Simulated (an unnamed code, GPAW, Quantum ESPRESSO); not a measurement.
# Monolayer T-MnO2: surface electronic structure

Wanted: the bands by layer, the work function or ionisation potential, and valence spectra of monolayer T-MnO2.

Calculated with the unnamed code, Quantum ESPRESSO 7.5 and GPAW 26.7.0; DFT, LDA+U, plane-wave PAW, default files, scalar-relativistic, in the first sound run; inputs show where later runs differ.

### Step 1. The structure

The structure is trigonal, space group R-3m (No. 166). The conventional cell has a = 2.856 Å, b = 2.856 Å, c = 27.638 Å, α = 90.00°, β = 90.00°, γ = 120.00°. Nearest to Mn lie 6 O at 1.90 Å. Nearest to O lie 3 Mn at 1.90 Å. Nearest to O lie 3 Mn at 1.90 Å. Farther neighbours and most contacts between anions are not listed.

### Step 2. The crystal that the slab is cut from

The crystal itself, as given and without relaxation, is the reference for what the surface changes.

input.yaml reads:

```yaml
crystal:
  lattice:
    - [1.4277943513, 0.8243374531, 9.2127033382]
    - [-1.4277943513, 0.8243374531, 9.2127033382]
    - [0.0, -1.6486749062, 9.2127033382]
  atoms:
    - { symbol: Mn, position: [0.0, 0.0, 0.0], spin: 4.0 }
    - { symbol: Mn, position: [0.5, 0.5, 0.5], spin: 4.0 }
    - { symbol: O, position: [0.6322766, 0.6322766, 0.6322766] }
    - { symbol: O, position: [0.20104944, 0.20104944, 0.20104944] }
    - { symbol: O, position: [0.79895056, 0.79895056, 0.79895056] }
    - { symbol: O, position: [0.3677234, 0.3677234, 0.3677234] }
magnetization:
  spin_polarized: true
kpoints:
  mp_grid: { grid: [16, 16, 16] }
scf:
  occupations: { method: fermi_dirac, width: 0.05 }
  n_extra_bands: 12
hamiltonian:
  xc: lda
  pseudopotentials: { kind: paw }
  hubbard: [{ species: Mn, l: d, u_eff: 3.9 }]
output:
  forces: true
  stress: true
  efg: { contact_densities: true }
  dos:
    projected: true
    de: 0.05
    e_range: [-30, 12]
    nscf_kmesh: { grid: [22, 22, 22] }
```

Run with:

```bash
dft run input.yaml --threads 8 --pin off --max-ram 14336MiB --backend cpu --events-out ev --progress --plain --runs-dir out
```

Numbers of over 12 decimals in the logs are rounded to 6 here.

What it wrote:

```text
basis.fft_grid_basis auto: the FFT boxes are laid along the combinations [[1, 0, -1], [0, 1, -1], [0, 0, 1]] of the cell's own vectors, 2.856, 2.856 and 9.359 Å long. The dense box has 20×20×64 points. Along the cell's own vectors, as sized, it would have 64×64×64, 10.24 times as many. Of the 12 symmetry operations that the crystal satisfies within crystal.symmetry.tolerance (time reversal apart; of a slab, those tha [...]
Mn: projections on atomic orbitals take those of the free atom [Ne] 3s2 3p6 3d5 4s2, of charge +0.00 (hamiltonian.pseudopotentials.projection_atoms); the dataset's partial waves leave at most 9.0e-7 of an orbital's norm unspanned inside its sphere
O: projections on atomic orbitals take those of the free atom [He] 2s2 2p4, of charge +0.00 (hamiltonian.pseudopotentials.projection_atoms); the dataset's partial waves leave at most 1.9e-8 of an orbital's norm unspanned inside its sphere
scf.n_extra_bands = 12 over 27 filled bands (N_el = 54.0): the run solves 39 bands
Engine: dft, aarch64-unknown-linux-gnu
Pseudopotentials: kind: paw
Pseudopotential: Mn, paw, valence charge 15, recommended cutoff 420 eV (normal), Mn.paw
Pseudopotential: O, paw, valence charge 6, recommended cutoff 420 eV (normal), O.paw
Functional definition: SPW92
  exchange = slater_x
  correlation = pw_c
Crystal: 6 atoms, lattice volume = 65.059 Å³
Basis set: ecut = 420 eV, 1279 PW (Γ), FFT grids on a1−a3, a2−a3, a3
Bands: 39, of which v1, the nominal top of the filled ones, is band 27 counted from 1 (26 counted from 0)
Symmetry: 12 space group operations
Space group: R-3m (ITA 166), of the structure as read, at distance tolerance 4.0e-5 Å
Magnetic group: BNS 166.97 (UNI 1327), of the structure as read, at distance tolerance 4.0e-5 Å
k-points: 417 of 4096
Non-local potential: Mn, projectors of the file, l = 0: 3, l = 1: 2, l = 2: 3, l = 3: 1
Non-local potential: O, projectors of the file, l = 0: 2, l = 1: 2, l = 2: 1
PAW form: soft (Blöchl's): semilocal exchange-correlation on the pseudo side does not see the compensation charge
PAW frozen core: Mn, regenerated for the run's functional, and the local potential with it (the file was generated under x = pbe(κ = 0.804, μ = 0.219515), c = pbe(β = 0.066725))
PAW frozen core: O, regenerated for the run's functional, and the local potential with it (the file was generated under x = pbe(κ = 0.804, μ = 0.219515), c = pbe(β = 0.066725))
PAW one-centre angular grid: Mn, 590 points (default); XC on 64 Gauss nodes
PAW one-centre angular grid: O, 110 points (default); XC on 64 Gauss nodes
Initial density: superposition of atomic densities (chi_scale 0.1, normalization cell, long waves kept (reshape's long-wave potential 0.12 eV rms))
Starting moments: Σ|m| = 8 μB on 2 of 6 sites
Initial wavefunctions: pseudopotential atomic-orbital guess
Functional: x = slater, c = lda
SCF iter   1: F=—  HF=-9900.281833 eV  |F-HF|=—  |Δ(HF+E_count)|=         —  Δρ=1.21e-1 (↑1.02e-1 ↓1.21e-1)  dr2=3.37e1  dr2_m=5.63e-1  M=6.024 μB ∫|m|=7.149 μB  β_m=0.30  ethr=3.10e-3  ⟨swp⟩=6.2  Hψ=130241  notcnv=0  defer=12
preconditioner: auto → Kerker (q_TF=auto, 2.645 Å⁻¹)  [metal: Δε(μ)=0.025 eV  Ē_g=13.386 eV  σ=0.050 eV  W_gap=0.13  n_scr=18 (ndim 8)  ℏωp=28.4 eV  f_vac=0.084  D(μ)=0.65/eV (n_scr^D=2)]
spin=Collinear: Kerker preconditioning applied to the charge; magnetization (m = ρ↑ − ρ↓) channel mixes plain (no charge-response kernel on spin).
SCF iter   2: F=—  HF=-9897.041715 eV  |F-HF|=—  |Δ(HF+E_count)|=    3.24e0  Δρ=4.57e-2 (↑4.57e-2 ↓3.86e-2)  dr2=1.98e0  dr2_m=5.89e-1  M=6.000 μB ∫|m|=7.580 μB  β_m=0.30  ethr=3.10e-3  ⟨swp⟩=3.4  Hψ=76018  notcnv=0  defer=2694
preconditioner: auto → Resta (q_TF=auto, 2.645 Å⁻¹)  ε∞=5.2  [insulator: Δε(μ)=1.042 eV  Ē_g=13.890 eV  σ=0.050 eV  W_gap=1.00  n_scr=18 (ndim 8)  ℏωp=28.4 eV  f_vac=0.065  D(μ)=0.00/eV (n_scr^D=0)  ε∞_Penn≈5.2]
spin=Collinear: Resta preconditioning applied to the charge; magnetization (m = ρ↑ − ρ↓) channel mixes plain (no charge-response kernel on spin).
SCF iter   3: F=—  HF=-9897.314845 eV  |F-HF|=—  |Δ(HF+E_count)|=   2.73e-1  Δρ=3.24e-2 (↑3.24e-2 ↓2.58e-2)  dr2=1.09e0  dr2_m=3.05e-1  M=6.000 μB ∫|m|=7.492 μB  β_m=0.30  ethr=3.10e-3  ⟨swp⟩=2.1  Hψ=41202  notcnv=0  defer=2932
SCF iter   4: F=—  HF=-9897.388872 eV  |F-HF|=—  |Δ(HF+E_count)|=   7.40e-2  Δρ=1.71e-2 (↑1.71e-2 ↓1.63e-2)  dr2=1.39e-1  dr2_m=1.30e-1  M=6.000 μB ∫|m|=7.425 μB  β_m=0.30  ethr=2.01e-3  ⟨swp⟩=3.2  Hψ=59577  notcnv=0  defer=2933
SCF iter   5: F=—  HF=-9897.536581 eV  |F-HF|=—  |Δ(HF+E_count)|=   1.48e-1  Δρ=2.12e-2 (↑2.12e-2 ↓1.14e-2)  dr2=2.52e-1  dr2_m=1.14e-1  M=6.000 μB ∫|m|=7.303 μB  β_m=0.30  ethr=2.57e-4  ⟨swp⟩=3.1  Hψ=56466  notcnv=0  defer=2955
SCF iter   6: F=—  HF=-9897.603831 eV  |F-HF|=—  |Δ(HF+E_count)|=   6.73e-2  Δρ=1.21e-2 (↑1.21e-2 ↓8.70e-3)  dr2=2.97e-2  dr2_m=5.99e-2  M=6.000 μB ∫|m|=7.246 μB  β_m=0.30  ethr=2.57e-4  ⟨swp⟩=2.4  Hψ=45426  notcnv=0  defer=3097
SCF iter   7: F=—  HF=-9897.653027 eV  |F-HF|=—  |Δ(HF+E_count)|=   4.92e-2  Δρ=8.76e-3 (↑6.27e-3 ↓8.76e-3)  dr2=5.61e-3  dr2_m=3.28e-2  M=6.000 μB ∫|m|=7.193 μB  β_m=0.30  ethr=5.50e-5  ⟨swp⟩=2.5  Hψ=53728  notcnv=0  defer=3117
SCF iter   8: F=—  HF=-9897.681778 eV  |F-HF|=—  |Δ(HF+E_count)|=   2.88e-2  Δρ=6.67e-3 (↑6.35e-3 ↓6.67e-3)  dr2=1.39e-4  dr2_m=2.52e-2  M=6.000 μB ∫|m|=7.136 μB  β_m=0.30  ethr=1.04e-5  ⟨swp⟩=2.4  Hψ=46803  notcnv=0  defer=3114
SCF iter   9: F=—  HF=-9897.699826 eV  |F-HF|=—  |Δ(HF+E_count)|=   1.80e-2  Δρ=6.03e-3 (↑6.03e-3 ↓5.29e-3)  dr2=3.55e-4  dr2_m=1.91e-2  M=6.000 μB ∫|m|=7.089 μB  β_m=0.30  ethr=2.57e-7  ⟨swp⟩=2.0  Hψ=50568  notcnv=0  defer=3111
Mixer restart at iter 9: flushing history
spin-set hold released at iteration 9 (site moments contracting): the magnetisation degrees of freedom join the quasi-Newton model from the next iteration; the mixer history was flushed
SCF iter  10: F=—  HF=-9897.711350 eV  |F-HF|=—  |Δ(HF+E_count)|=   1.15e-2  Δρ=5.26e-3 (↑5.26e-3 ↓4.51e-3)  dr2=3.55e-4  dr2_m=1.42e-2  M=6.000 μB ∫|m|=7.048 μB  β_m=0.46  ethr=2.57e-7  ⟨swp⟩=2.0  Hψ=53645  notcnv=0  defer=3111
SCF iter  11: F=—  HF=-9897.731729 eV  |F-HF|=—  |Δ(HF+E_count)|=   2.04e-2  Δρ=2.40e-3 (↑1.95e-3 ↓2.40e-3)  dr2=1.39e-4  dr2_m=2.81e-3  M=6.000 μB ∫|m|=6.906 μB  β_m=0.82  ethr=2.57e-7  ⟨swp⟩=2.8  Hψ=63249  notcnv=0  defer=3111
SCF iter  12: F=—  HF=-9897.735528 eV  |F-HF|=—  |Δ(HF+E_count)|=   3.80e-3  Δρ=2.42e-3 (↑2.42e-3 ↓1.12e-3)  dr2=6.83e-3  dr2_m=2.60e-4  M=6.000 μB ∫|m|=6.822 μB  β_m=0.59  ethr=2.57e-7  ⟨swp⟩=2.5  Hψ=66617  notcnv=0  defer=3111
SCF iter  13: F=—  HF=-9897.734559 eV  |F-HF|=—  |Δ(HF+E_count)|=   9.70e-4  Δρ=3.14e-4 (↑2.67e-4 ↓3.14e-4)  dr2=1.62e-4  dr2_m=1.59e-5  M=6.000 μB ∫|m|=6.810 μB  β_m=0.65  ethr=2.57e-7  ⟨swp⟩=3.0  Hψ=66017  notcnv=0  defer=3112
SCF iter  14: F=—  HF=-9897.734548 eV  |F-HF|=—  |Δ(HF+E_count)|=   1.10e-5  Δρ=7.81e-5 (↑7.66e-5 ↓7.81e-5)  dr2=1.20e-5  dr2_m=1.38e-6  M=6.000 μB ∫|m|=6.808 μB  β_m=0.78  ethr=2.57e-7  ⟨swp⟩=1.4  Hψ=34678  notcnv=0  defer=3117
SCF iter  15: F=—  HF=-9897.734547 eV  |F-HF|=—  |Δ(HF+E_count)|=   9.10e-7  Δρ=2.50e-5 (↑2.50e-5 ↓1.66e-5)  dr2=8.06e-7  dr2_m=2.70e-8  M=6.000 μB ∫|m|=6.808 μB  β_m=0.89  ethr=2.22e-8  ⟨swp⟩=1.6  Hψ=33744  notcnv=0  defer=3117
SCF iter  16: F=—  HF=-9897.734547 eV  |F-HF|=—  |Δ(HF+E_count)|=   5.32e-8  Δρ=2.12e-5 (↑2.12e-5 ↓1.46e-5)  dr2=6.77e-7  dr2_m=1.08e-8  M=6.000 μB ∫|m|=6.807 μB  β_m=0.65  ethr=1.49e-9  ⟨swp⟩=2.0  Hψ=42084  notcnv=0  defer=3117
SCF iter  17: F=-9897.734547 eV  HF=-9897.734547 eV  |F-HF|=5.99e-9  |Δ(HF+E_count)|=   1.02e-7  Δρ=2.57e-6 (↑1.64e-6 ↓2.57e-6)  dr2=9.57e-9  dr2_m=4.84e-10  M=6.000 μB ∫|m|=6.807 μB  ethr=1.85e-10  ⟨swp⟩=10.1  Hψ=151485  notcnv=0
SCF 1 converged in 17 iterations: F = -9897.734547 eV  dr2 = 9.57e-9
  greatest PAW one-centre occupation: 1.001 electrons in one spin orbital (limit 2), on the Mn atom at site 1 (counted from 0), in its partial waves of l = 1
NSCF: frozen V_eff on 1024 k-points
SCF converged after 17 iterations
Magnetization: 6.0000 μB (30.0000 up, 24.0000 down)
Absolute magnetization: 6.8106 μB (∫|ρ↑−ρ↓|, with the PAW one-centre terms)
Spin contamination: 0.2292 ħ² per cell (⟨S²⟩ above its minimum at these occupations)
Per-site moments (μB) at R_I (Å): [(2.739486, 0.785001), (2.740656, 0.784960), (-0.084570, 0.785001), (-0.085187, 0.784960), (-0.085187, 0.784960), (-0.084570, 0.785001)]
Free energy (F): -9897.734547 eV
Harris-Foulkes:  -9897.734547 eV  (|F-HF|=5.99e-9)
Internal energy: -9897.734547 eV  (E = F + TS)
E sigma→0 (E₀):  -9897.734547 eV
Fermi energy:    7.914454 eV
--- Per-component energies (eV) ---
  E_band       = -748.620399
  E_kinetic    = 1292.984923
  E_local      = -7127.929668  (includes V_loc(G=0)·N_el)
  E_nonlocal   = 683.060930
  E_hartree    = 2898.294059
  E_xc         = -513.973003
  E_vxc        = -661.138542  (∫ρ·V_xc dr)
  E_hubbard    = 4.856115  (on-site DFT+U / exact-exchange correction)
  E_vhub       = -9.990086  (the Hubbard potential's part of the band-sum identity)
  E_paw        = -3061.282252  (= ΣΔE_a)
  E_vpaw       = -722.204185  (= ΣTr[D̂ρ^β])
  E_aug_tail   = 0.009756  (compensation charges beyond the density's cutoff)
  E_ewald      = -4074.911000
  E_core_change = 1.155592  (= ΣΔE_core)
  E_smearing   = -0.000000  (= −TS)
  E_closure    = 0.000000  (closes the sum)
  Σ components = -9897.734547   (vs F -9897.734547, Δ=0.00e0)
--- Forces (eV/Å), atoms counted from 1 ---
  atom   1  Mn    -0.00000000     0.00000000     0.00000000
  atom   2  Mn     0.00000000     0.00000000    -0.00000000
  atom   3  O      0.00000000     0.00000000     0.31858285
  atom   4  O      0.00000000     0.00000000    -0.31804814
  atom   5  O     -0.00000000    -0.00000000     0.31804814
  atom   6  O     -0.00000000    -0.00000000    -0.31858285
  max |Σ_I F_I| component: 2.14e-28 eV/Å
--- Stress (GPa, compression-positive) ---
       -3.071763       0.000000      -0.000000
        0.000000      -3.071763       0.000000
       -0.000000       0.000000      -4.217766
  P = ⅓ Tr σ = -3.4538 GPa (-34.538 kbar)
--- PAW observables at the nuclei: V_zz in 10²¹ V/m², potentials from the cell's mean, atoms counted from 1 ---
  atom   1  Mn V_zz =    +1.688524   η = 0.0000   by run symmetry: allowed
            electrostatic potential = -3025.431634 V   contact ρ = 87286.916650 e/Å³   contact ρ_s (e/Å³): all electrons -0.756244, valence +6.327604
  atom   2  Mn V_zz =    +1.681405   η = 0.0000   by run symmetry: allowed
            electrostatic potential = -3025.449710 V   contact ρ = 87286.910807 e/Å³   contact ρ_s (e/Å³): all electrons -0.762312, valence +6.324999
  atom   3  O  V_zz =    -3.018029   η = 0.0000   by run symmetry: allowed
            electrostatic potential = -622.057681 V   contact ρ = 2126.946065 e/Å³   contact ρ_s (e/Å³): all electrons +0.281226, valence +0.102504
  atom   4  O  V_zz =    -3.009701   η = 0.0000   by run symmetry: allowed
            electrostatic potential = -622.077847 V   contact ρ = 2126.951933 e/Å³   contact ρ_s (e/Å³): all electrons +0.286619, valence +0.106473
  atom   5  O  V_zz =    -3.009701   η = 0.0000   by run symmetry: allowed
            electrostatic potential = -622.077847 V   contact ρ = 2126.951933 e/Å³   contact ρ_s (e/Å³): all electrons +0.286619, valence +0.106473
  atom   6  O  V_zz =    -3.018029   η = 0.0000   by run symmetry: allowed
            electrostatic potential = -622.057681 V   contact ρ = 2126.946065 e/Å³   contact ρ_s (e/Å³): all electrons +0.281226, valence +0.102504
--- Band table (eV; the first three rows and the last of 834) ---
  k-point 0 ↑: bands = [... 23 lower, 6.2737, 6.2737, 6.2864, 6.3254, 6.3254, 6.6168, 6.7658, 10.2005, ... 8 higher]
  k-point 1 ↑: bands = [... 23 lower, 6.0294, 6.0461, 6.2977, 6.3478, 6.4332, 6.6785, 6.8840, 10.0650, ... 8 higher]
  k-point 2 ↑: bands = [... 23 lower, 5.6658, 5.7056, 6.3368, 6.3825, 6.4436, 6.8167, 6.9711, 9.6934, ... 8 higher]
  k-point 416 ↓: bands = [... 23 lower, 6.2077, 9.5136, 9.5136, 9.5326, 9.5326, 10.9477, 10.9683, 12.2441, ... 8 higher]
Occupation matrices written to <dir>
```

Run time: 1.8 min. Hardware: 8 threads of Arm Neoverse N1, shared host; peak memory 3.2 GiB; 13 min of CPU time.

This step gave:

| Item | Value |
| --- | --- |
| free energy | -9897.7345 eV |
| Fermi energy | 7.914 eV |
| gap by band count | 1.794 eV |
| magnetization | 6.000 μB |
| absolute magnetization | 6.811 μB |
| site moments | 2.739, 2.741, -0.08457, -0.08519, -0.08519, -0.08457 μB |
| symmetry operations | 12 |
| pressure | -3.454 GPa |
| zero of energy | Fermi level |
| share of occupied states in no projected shell | 0.006 of the occupied states in the window |
| DOS at the Fermi level | 0 states/eV/cell |

The DOS has structure finer than the step of the table below, so its rows give means over 2 eV, whole bins alone (the curve runs from -21.1 to 12.0 eV). Peaks (eV: height): total -17.6: 14.8, -5.4: 9.75, 2.1: 9.86, 2.4: 12.2; O 2p -5.4: 4.91, -3.1: 5.79, -2.3: 5.73, -1.6: 6.08; Mn 3d 2.1: 6.78, 2.4: 11.3, 2.6: 7.12, 3.8: 5.20; O 2s -17.6: 13.2; Mn 4s -19.3: 0.365, -5.4: 0.186, -3.4: 0.0840, 10.3: 0.397.

* holds the states left over by the projection beside any projected weight of its own. The DOS by E, zero at the Fermi level; means over each step; values in states/eV/cell:

```tsv
E (eV)	total	O 2p	Mn 3d	O 2s	Mn 4s	Mn 4p*
-20	0.323	0.0103	0.00384	0.209	0.0988	0.00109
-18	3.68	0.0620	0.250	3.17	0.163	0.0223
-16	0	0	0	0	0	0
-14	0	0	0	0	0	0
-12	0	0	0	0	0	0
-10	0	0	0	0	0	0
-8	1.05	0.388	0.634	0.0147	0.00941	0.00663
-6	4.39	2.29	1.93	0.0628	0.0678	0.0356
-4	4.92	3.08	1.63	0.106	0.0536	0.0507
-2	4.55	3.67	0.726	0.0691	0.0221	0.0576
0	0.128	0.0912	0.0313	0.00338	4.0e-4	0.00149
2	4.88	1.36	3.40	0.0679	0.0125	0.0375
4	2.09	0.648	1.34	0.0696	0.00324	0.0225
6	0.00662	1.7e-4	0	0.00225	0.00393	2.7e-4
8	0.299	0.0211	0.00112	0.0634	0.160	0.0537
10	1.26	0.0574	0.00664	0.0687	0.358	0.765
```

Recipe: projected DOS times atomic cross section and asymmetry factor (unpolarised light, 60° from the beam), occupied states only, Fermi edge at 300 K, a Lorentzian width of 0.05 eV growing by 0.03 eV per eV of binding energy, and a resolution of 0.45 eV. Curves are cut 10 eV under the photon energy, above any shell that the free atom's threshold puts out of reach, or at the lower edge of the window: 11.2 eV at 21.2 eV, 21.1 eV at 150 eV, 21.1 eV at 1486.7 eV and 21.1 eV at 5950 eV. Matrix elements of the solid and inelastic losses aren't modelled, nor non-dipole terms, which matter above 3 keV.

How the area divides among the shells (%):

```tsv
shell	21.2 eV	150 eV	1486.7 eV	5950 eV
Mn 4s	0.0	0.2	2.3	7.5
Mn 3d	17.2	52.0	25.2	6.3
O 2s	0.0	17.6	62.2	82.6
O 2p	82.7	30.1	10.1	3.3
```

At this lattice the functional leaves a pressure of -3.5 GPa, which narrows the bands against the functional's own equilibrium.

(Part 1 of 8 ends here.)

[Logs are printed without paths, hosts, clocks, repeated set-up lines and the standing remarks that a program may print on its own settings, such as how far it seeks lower states.]

[Hosts, paths, dates, database ids (printed as entryN), source tags and the programs' standing remarks are cut or masked in the printed files.]

[Maps of the electrostatic potential energy from the unnamed code leave out the sawtooth potential of an applied field or a dipole correction, so their vacuum need not be flat; work functions include it.]
